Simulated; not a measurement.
**Tc of Sr (Fm-3m) from its phonons**

Aim: the phonon-mediated transition temperature of Sr (Fm-3m) at ambient pressure, over a range of μ*. The cell shown first is a relaxed one, from steps not shown here.

Program: an electronic-structure code. Level of theory: DFT PBE, scalar-relativistic, plane waves, PseudoDojo norm-conserving pseudopotentials, in the first sound run; inputs show where later runs differ. Results are calculated unless marked as measured.

### 1. The cell after earlier relaxation steps

Symmetry: Fm-3m, No. 225, cubic system. Conventional cell: a = 6.025 Å, b = 6.025 Å, c = 6.025 Å, α = 90.00°, β = 90.00°, γ = 90.00°. Nearest to Sr lie 12 Sr at 4.26 Å.

### 2. Coupling and resistivity: PseudoDojo files

The run that gives the couplings also evaluates McMillan's and Allen and Dynes's formulas and, where asked, the Eliashberg equations, over a range of μ*.

input.yaml

```yaml
crystal:
  lattice:
    - [0.0, 3.0123077021, 3.0123077021]
    - [3.0123077021, 0.0, 3.0123077021]
    - [3.0123077021, 3.0123077021, 0.0]
  atoms:
    - { symbol: Sr, position: [0.0, 0.0, 0.0] }
kpoints:
  mp_grid: { grid: [6, 6, 6] }
hamiltonian:
  xc: pbe
  pseudopotentials: { kind: nc, accuracy: standard }
scf:
  occupations: { method: methfessel_paxton, width: 0.2 }
output:
  eigenvalues: true
phonons:
  method: dfpt
  qmesh: [2, 2, 2]
  temperatures: { t_max: 1000, t_step: 50 }
  qpath:
    path:
      - [[0.0, 0.0, 0.0], [0.5, 0.0, 0.5], [0.625, 0.25, 0.625]]
      - [[0.375, 0.375, 0.75], [0.0, 0.0, 0.0], [0.5, 0.5, 0.5], [0.5, 0.25, 0.75], [0.5, 0.0, 0.5]]
    npoints: 10
  electrical_resistivity:
    mesh: [12, 12, 12]
    temperatures: [20.0, 50.0, 80.0, 100.0, 150.0, 200.0, 273.0, 300.0, 400.0, 500.0, 600.0, 800.0]
  superconductivity: { mesh: [12, 12, 12], eliashberg_equations: false }
```

The run is started by

```bash
dft run input.yaml --threads 4 --pin off --max-ram 10240MiB --backend cpu --events-out ev --progress --plain --runs-dir out
```

Numbers of over 12 decimals in the logs are rounded to 6 here.

The log of the run:

```text
Engine: dft, x86_64-unknown-linux-gnu
Pseudopotentials: kind: nc
Pseudopotential: Sr, nc, valence charge 10, recommended cutoff 925.187132 eV (normal), Sr.nc.paw (PseudoDojo's, or run here from an input of PseudoDojo's; its table is named by hamiltonian.pseudopotentials.accuracy)
Functional definition: PBE
  parameter kappa = 0.804
  parameter beta = 0.066725
  exchange = pbe_x(kappa = kappa, mu = beta*pi^2/3)
  correlation = pbe_c(beta = beta)
Crystal: 1 atoms, lattice volume = 54.667 Å³
Basis set: ecut = 925.187132 eV, 3479 PW (Γ), exchange–correlation on 90×90×90 points (8 copies of the dense FFT grid, shifted against one another)
Bands: 9, of which v1, the nominal top of the filled ones, is band 5 counted from 1 (4 counted from 0)
Symmetry: 48 space group operations
k-points: 16 of 216
Non-local potential: Sr, projectors of the file, l = 0: 2, l = 1: 2, l = 2: 2
Initial density: superposition of atomic densities (chi_scale 0.1, normalization cell)
Initial wavefunctions: pseudopotential atomic-orbital guess
Functional: x = pbe(κ = 0.804, μ = 0.219515), c = pbe(β = 0.066725)
SCF iter   1: F=—  HF=-931.515681 eV  |F-HF|=—  |Δ(HF+E_count)|=         —  Δρ=4.86e-3  dr2=1.59e-2  ethr=3.10e-3  ⟨swp⟩=6.0  Hψ=1219  notcnv=0
preconditioner: auto → none  [metal: Δε(μ)=0.028 eV  Ē_g=3.496 eV  σ=0.200 eV  W_gap=0.12  n_scr=8 (ndim 8)  ℏωp=7.1 eV  f_vac=0.000  D(μ)=2.34/eV (n_scr^D=14)  sad-step TF]
SCF iter   2: F=—  HF=-931.520262 eV  |F-HF|=—  |Δ(HF+E_count)|=   4.58e-3  S|Δr|=    0.00e0  Δρ=3.32e-3  dr2=8.87e-3  ethr=1.59e-4  ⟨swp⟩=1.1  Hψ=275  notcnv=0
SCF iter   3: F=—  HF=-931.522677 eV  |F-HF|=—  |Δ(HF+E_count)|=   2.42e-3  S|Δr|=    0.00e0  Δρ=8.26e-4  dr2=6.86e-4  ethr=8.87e-5  ⟨swp⟩=1.5  Hψ=166  notcnv=0
SCF iter   4: F=—  HF=-931.522702 eV  |F-HF|=—  |Δ(HF+E_count)|=   2.49e-5  S|Δr|=    0.00e0  Δρ=3.13e-4  dr2=3.45e-5  ethr=6.86e-6  ⟨swp⟩=1.8  Hψ=204  notcnv=0
SCF iter   5: F=—  HF=-931.522688 eV  |F-HF|=—  |Δ(HF+E_count)|=   1.40e-5  S|Δr|=    0.00e0  Δρ=3.86e-5  dr2=4.53e-7  ethr=3.45e-7  ⟨swp⟩=2.1  Hψ=223  notcnv=0
SCF iter   6: F=—  HF=-931.522722 eV  |F-HF|=—  |Δ(HF+E_count)|=   3.39e-5  S|Δr|=    0.00e0  Δρ=4.52e-6  dr2=5.02e-9  ethr=4.53e-9  ⟨swp⟩=2.9  Hψ=239  notcnv=0
SCF iter   7: F=—  HF=-931.522722 eV  |F-HF|=—  |Δ(HF+E_count)|=   4.90e-9  S|Δr|=    0.00e0  Δρ=8.36e-7  dr2=4.07e-10  ethr=5.02e-11  ⟨swp⟩=2.2  Hψ=217  notcnv=0
SCF iter   8: F=-931.522722 eV  HF=-931.522722 eV  |F-HF|=6.82e-13  |Δ(HF+E_count)|=  1.44e-10  S|Δr|=    0.00e0  Δρ=6.43e-8  dr2=1.36e-12  ethr=1.00e-12  ⟨swp⟩=7.1  Hψ=1131  notcnv=0
SCF 1 converged in 8 iterations: F = -931.522722 eV  dr2 = 1.36e-12
NSCF: frozen V_eff on 16 k-points
NSCF: frozen V_eff on 30 k-points
DFPT response loops at q = (0, 0, 0) (fractional): preconditioner auto → Kerker (q_TF=auto, 2.056 Å⁻¹) (partly filled bands, converged f_vac=0.000); β = 1.00, the filter's whole step (`scf.mixing.beta` (0.50) is not read by the response loops under this deck's `scf.mixing.preconditioner`; to damp them name `kerker` or `kerker_dos`, under which they read `scf.mixing.beta`, and type it under 1.00, their step now; both keys bind the ground state too); Broyden in place of MSR1
NSCF: frozen V_eff on 136 k-points
DFPT response loops at q = (0, 0, -0.5) (fractional): mixed as the last ones told, above
NSCF: frozen V_eff on 92 k-points
DFPT response loops at q = (0, -0.5, -0.5) (fractional): mixed as the last ones told, above
SCF iter   1: F=—  HF=-931.515681 eV  |F-HF|=—  |Δ(HF+E_count)|=         —  Δρ=4.86e-3  dr2=1.59e-2  ethr=3.10e-3  ⟨swp⟩=6.0  Hψ=1219  notcnv=0
SCF iter   2: F=—  HF=-931.520262 eV  |F-HF|=—  |Δ(HF+E_count)|=   4.58e-3  S|Δr|=    0.00e0  Δρ=3.32e-3  dr2=8.87e-3  ethr=1.59e-4  ⟨swp⟩=1.1  Hψ=275  notcnv=0
SCF iter   3: F=—  HF=-931.522677 eV  |F-HF|=—  |Δ(HF+E_count)|=   2.42e-3  S|Δr|=    0.00e0  Δρ=8.26e-4  dr2=6.86e-4  ethr=8.87e-5  ⟨swp⟩=1.5  Hψ=166  notcnv=0
SCF iter   4: F=—  HF=-931.522702 eV  |F-HF|=—  |Δ(HF+E_count)|=   2.49e-5  S|Δr|=    0.00e0  Δρ=3.13e-4  dr2=3.45e-5  ethr=6.86e-6  ⟨swp⟩=1.8  Hψ=204  notcnv=0
SCF iter   5: F=—  HF=-931.522688 eV  |F-HF|=—  |Δ(HF+E_count)|=   1.40e-5  S|Δr|=    0.00e0  Δρ=3.86e-5  dr2=4.53e-7  ethr=3.45e-7  ⟨swp⟩=2.1  Hψ=223  notcnv=0
SCF iter   6: F=—  HF=-931.522722 eV  |F-HF|=—  |Δ(HF+E_count)|=   3.39e-5  S|Δr|=    0.00e0  Δρ=4.52e-6  dr2=5.02e-9  ethr=4.53e-9  ⟨swp⟩=2.9  Hψ=239  notcnv=0
SCF iter   7: F=—  HF=-931.522722 eV  |F-HF|=—  |Δ(HF+E_count)|=   4.90e-9  S|Δr|=    0.00e0  Δρ=8.36e-7  dr2=4.07e-10  ethr=5.02e-11  ⟨swp⟩=2.2  Hψ=217  notcnv=0
SCF iter   8: F=-931.522722 eV  HF=-931.522722 eV  |F-HF|=5.68e-13  |Δ(HF+E_count)|=  1.44e-10  S|Δr|=    0.00e0  Δρ=6.42e-8  dr2=1.36e-12  ethr=1.00e-12  ⟨swp⟩=2.7  Hψ=514  notcnv=0
SCF 2 converged in 8 iterations: F = -931.522722 eV  dr2 = 1.36e-12
NSCF: frozen V_eff on 72 k-points
SCF converged after 8 iterations
Stability not checked: this state was not tested for a lower state beside it, because cold or Methfessel-Paxton smearing, or corrected tetrahedra, fill the levels in a way that the test cannot read (fill_not_monotonic; see scf.lower_state_search)
Free energy (F): -931.522722 eV
Harris-Foulkes:  -931.522722 eV  (|F-HF|=6.82e-13)
Internal energy: -931.514755 eV  (E = F + TS)
E sigma→0 (E₀):  -931.520730 eV
Entropy (-TS):   -0.007967 eV (-7.967 meV/atom)
Fermi energy:    5.176204 eV
Step filling:    the computed levels leave a gap of 0.0283 eV = 0.1 smearing widths at the electron count; against every level under it full and every level over it empty, smearing changes F+E_penalty+E_count by -6.955 meV and its σ→0 estimate by -4.963 meV
--- Per-component energies (eV) ---
  E_band       = -135.174606
  E_kinetic    = 247.328802
  E_local      = -730.018038  (includes V_loc(G=0)·N_el)
  E_nonlocal   = 137.310539
  E_hartree    = 188.023919
  E_xc         = -226.237959
  E_vxc        = -165.843773  (∫ρ·V_xc dr)
  E_ewald      = -547.922017
  E_smearing   = -0.007967  (= −TS)
  E_closure    = 0.000000  (closes the sum)
  Σ components = -931.522722   (vs F -931.522722, Δ=0.00e0)
--- Band table (eV; the first three rows and the last of 16) ---
  k-point 0: bands = ["-31.4104", "-13.2949", "-13.2949", "-13.2949", "1.5183", "7.5359", "7.5359", "7.5359", "9.0152"]
  k-point 1: bands = ["-31.4068", "-13.3461", "-13.3018", "-13.3018", "1.9572", "6.9368", "7.6917", "7.6917", "8.8384"]
  k-point 2: bands = ["-31.3997", "-13.4462", "-13.3156", "-13.3156", "3.0894", "5.9501", "7.5525", "7.5525", "9.3593"]
  k-point 15: bands = ["-31.3914", "-13.4547", "-13.3970", "-13.3694", "5.0008", "5.6530", "5.9979", "7.9456", "10.3744"]
[...]
50.00      3.1561e0              no      3.1561e0      3.1561e0      3.1561e0        3.5802e0          3.0523e0
     80.00      5.6619e0              no      5.6619e0      5.6619e0      5.6619e0        6.3662e0          5.5036e0
    100.00      7.0546e0              no      7.0546e0      7.0545e0      7.0546e0        8.0267e0          6.8679e0
    150.00      1.0100e1              no      1.0100e1      1.0100e1      1.0100e1        1.1768e1          9.8567e0
    200.00      1.2808e1              no      1.2808e1      1.2808e1      1.2808e1        1.5155e1          1.2524e1
    273.00      1.6378e1              no      1.6378e1      1.6378e1      1.6378e1        1.9745e1          1.6062e1
    300.00      1.7597e1              no      1.7597e1      1.7597e1      1.7597e1        2.1375e1          1.7275e1
    400.00      2.1791e1              no      2.1791e1      2.1791e1      2.1791e1        2.7226e1          2.1477e1
    500.00      2.5576e1              no      2.5576e1      2.5576e1      2.5576e1        3.2934e1          2.5306e1
    600.00      2.9080e1              no      2.9080e1      2.9080e1      2.9080e1        3.8688e1          2.8879e1
    800.00      3.5504e1              no      3.5504e1      3.5504e1      3.5505e1        5.0481e1          3.5473e1
  mean free path at 20 K (of a tensor a third of its trace): 948 nm by what each carries, 649 by the Fermi surface alone
  mean free path at 50 K (of a tensor a third of its trace): 115 nm by what each carries, 85.9 by the Fermi surface alone
  mean free path at 80 K (of a tensor a third of its trace): 65.1 nm by what each carries, 47.9 by the Fermi surface alone
  mean free path at 100 K (of a tensor a third of its trace): 53.3 nm by what each carries, 38.4 by the Fermi surface alone
  mean free path at 150 K (of a tensor a third of its trace): 38.1 nm by what each carries, 26.8 by the Fermi surface alone
  mean free path at 200 K (of a tensor a third of its trace): 30.3 nm by what each carries, 21.2 by the Fermi surface alone
  Hall coefficient in a weak field at 200 K (a third of the trace): 5.940e-10 m³/C (as a tensor it moves by 1.9 % between the two finest meshes); by each state's relaxation time: 5.305e-10 m³/C; by a constant relaxation time: -1.318e-9 m³/C
  mean free path at 273 K (of a tensor a third of its trace): 23.8 nm by what each carries, 16.5 by the Fermi surface alone
  Hall coefficient in a weak field at 273 K (a third of the trace): 9.683e-10 m³/C (as a tensor it moves by 17.1 % between the two finest meshes); by each state's relaxation time: 9.070e-10 m³/C; by a constant relaxation time: -6.702e-10 m³/C
  mean free path at 300 K (of a tensor a third of its trace): 22.2 nm by what each carries, 15.4 by the Fermi surface alone
  Hall coefficient in a weak field at 300 K (a third of the trace): 1.021e-9 m³/C (as a tensor it moves by 30.7 % between the two finest meshes); by each state's relaxation time: 9.601e-10 m³/C; by a constant relaxation time: -5.231e-10 m³/C
  mean free path at 400 K (of a tensor a third of its trace): 18.1 nm by what each carries, 12.4 by the Fermi surface alone
  Hall coefficient in a weak field at 400 K (a third of the trace): 1.097e-9 m³/C (as a tensor it moves by 21.4 % between the two finest meshes); by each state's relaxation time: 1.042e-9 m³/C; by a constant relaxation time: (none: it, or that of a finer mesh, parts from a neighbouring mesh's by over half of the finer one's)
  mean free path at 500 K (of a tensor a third of its trace): 15.5 nm by what each carries, 10.6 by the Fermi surface alone
  Hall coefficient in a weak field at 500 K (a third of the trace): 1.079e-9 m³/C (as a tensor it moves by 19.5 % between the two finest meshes); by each state's relaxation time: 1.031e-9 m³/C; by a constant relaxation time: (none: it, or that of a finer mesh, parts from a neighbouring mesh's by over half of the finer one's)
  mean free path at 600 K (of a tensor a third of its trace): 13.7 nm by what each carries, 9.32 by the Fermi surface alone
  Hall coefficient in a weak field at 600 K (a third of the trace): 1.035e-9 m³/C (as a tensor it moves by 20.9 % between the two finest meshes); by each state's relaxation time: 9.927e-10 m³/C; by a constant relaxation time: (none: it, or that of a finer mesh, parts from a neighbouring mesh's by over half of the finer one's)
  mean free path at 800 K (of a tensor a third of its trace): 11.1 nm by what each carries, 7.63 by the Fermi surface alone
  Hall coefficient in a weak field at 800 K (a third of the trace): 9.333e-10 m³/C (as a tensor it moves by 17.2 % between the two finest meshes); by each state's relaxation time: 9.025e-10 m³/C; by a constant relaxation time: (none: it, or that of a finer mesh, parts from a neighbouring mesh's by over half of the finer one's)
  the resistivity times a path that all electrons share, by the Fermi surface of the deck's mesh alone (a third of the trace): 2.710e-15 Ω·m²
  not converged in the mesh (λ; λ_tr; the resistivity at 20 K by 116.18 %; the resistivity at 50 K by 133.31 %; the resistivity at 80 K by 107.76 %; the resistivity at 100 K by 86.21 %; the resistivity at 150 K by 48.40 %; the resistivity at 200 K by 29.64 %; the resistivity at 273 K by 17.06 %; the resistivity at 300 K by 14.59 %; the resistivity at 400 K by 10.26 %; the resistivity at 500 K by 8.63 %; the resistivi [...]
  vibrations of 8 cells: unjudged by the run; compare a larger repeat
  the changes of the potential over all sites missed a rigid shift's by 0.00 % (the site terms' by 0.00 %)
  between the force constants' wavevectors the phonons are obtained by Fourier interpolation alone: along a vector of fewer than three repeats the shortest translation of the supercell is 8.520 Å, and under 10.650 Å the phonon self-energy is left out by default: enlarge phonons.supercell (under dfpt, phonons.qmesh)
--- Superconductivity: potentials and phonons of a 2×2×2 supercell ---
  pairing by harmonic phonons, in the closed forms alone; spin fluctuations are left out, and so is spin–orbit coupling
           mesh         λ    ħω_log (meV)  μ* declared at (meV)
       12×12×12    0.1584           7.820                8.888
          6×6×6    0.3614           8.678                9.317
          3×3×3    0.1248           8.551                9.193
  λ by the species' shares of the modes' patterns: Sr 0.1584
  transition temperature on the deck's mesh (K), isotropic and anisotropic, restricted to the Fermi surface (FSR) and over the full bandwidth (FBW), and the last with the density of states resolved in a narrower window:
        μ*   McMillan   Allen–Dynes      iso. FSR      iso. FBW    aniso. FSR    aniso. FBW  narrow window
      0.08      0.000         0.000             -             -             -             -              -
      0.10      0.000         0.000             -             -             -             -              -
      0.12      0.000         0.000             -             -             -             -              -
      0.13      0.000         0.000             -             -             -             -              -
      0.14      0.000         0.000             -             -             -             -              -
      0.16          -             -             -             -             -             -              -
      0.20          -             -             -             -             -             -              -
  not judged without the Eliashberg equations: between neighbouring meshes, the two finest first, λ moves by 128.22 % and 65.47 %
  vibrations of 8 cells: unjudged by the run; compare a larger repeat
  the changes of the potential over all sites missed a rigid shift's by 0.00 % (the site terms' by 0.00 %)
  between the force constants' wavevectors the phonons are obtained by Fourier interpolation alone: along a vector of fewer than three repeats the shortest translation of the supercell is 8.520 Å, and under 10.650 Å the phonon self-energy is left out by default: enlarge phonons.supercell (under dfpt, phonons.qmesh)
```

It took 8.8 s on 4 threads of AMD EPYC 9R45 (Zen 5), shared host; peak memory 1.1 GiB; 30 s of CPU time.

In the SCF lines HF is the Harris–Foulkes energy and dr2 the Hartree energy of the density residual, in eV; the loop may stop once dr2 is under the threshold and the program's other checks hold. Hψ counts applications of the Hamiltonian.

This step gave:

| Item | Value |
| --- | --- |
| gap by band count | 0.02829 eV |
| volume per atom | 54.67 Å³ |
| metallic on mesh | no |
| gap on the k-mesh | 0.02829 eV |
| direct gap on mesh | 0.02829 eV |
| VBM k | 0.1667, 0.3333, -0.3333 |
| CBM k | 0.1667, 0.3333, -0.3333 |
| zero point energy | 0.01265 eV/cell |
| share of imaginary modes in the plain interpolation between solved wavevectors | 0 |
| highest frequency, solved or plainly interpolated | 100.1 cm⁻¹ |
| Debye temperature (second moment) | 131 K |
| resistivity at 300 K | 17.6 μΩ cm |
| coupling constant λ | 0.1584 |
| density of states at the Fermi level | 1.119 states/eV a spin and cell |
| log mean phonon energy ħω_log | 7.82 meV |
| transport coupling constant λ_tr | 0.1901, 0.1901, 0.1901 (xx, yy, zz) |

An empty cell: under 1 mK by a formula, or no transition down to the floor of the Eliashberg search. Transition temperatures:

| μ* | McMillan Tc (K) | Allen–Dynes Tc (K) |
| --- | --- | --- |
| 0.08 | - | - |
| 0.1 | - | - |
| 0.12 | - | - |
| 0.13 | - | - |
| 0.14 | - | - |
| 0.16 | - | - |
| 0.2 | - | - |

(Part 1 of 2 ends here.)

[Logs are printed without paths, hosts, clocks, repeated set-up lines and the standing remarks that a program may print on its own settings, such as how far it seeks lower states.]

[Hosts, paths, dates, database ids (printed as entryN), source tags and the programs' standing remarks are cut or masked in the printed files.]
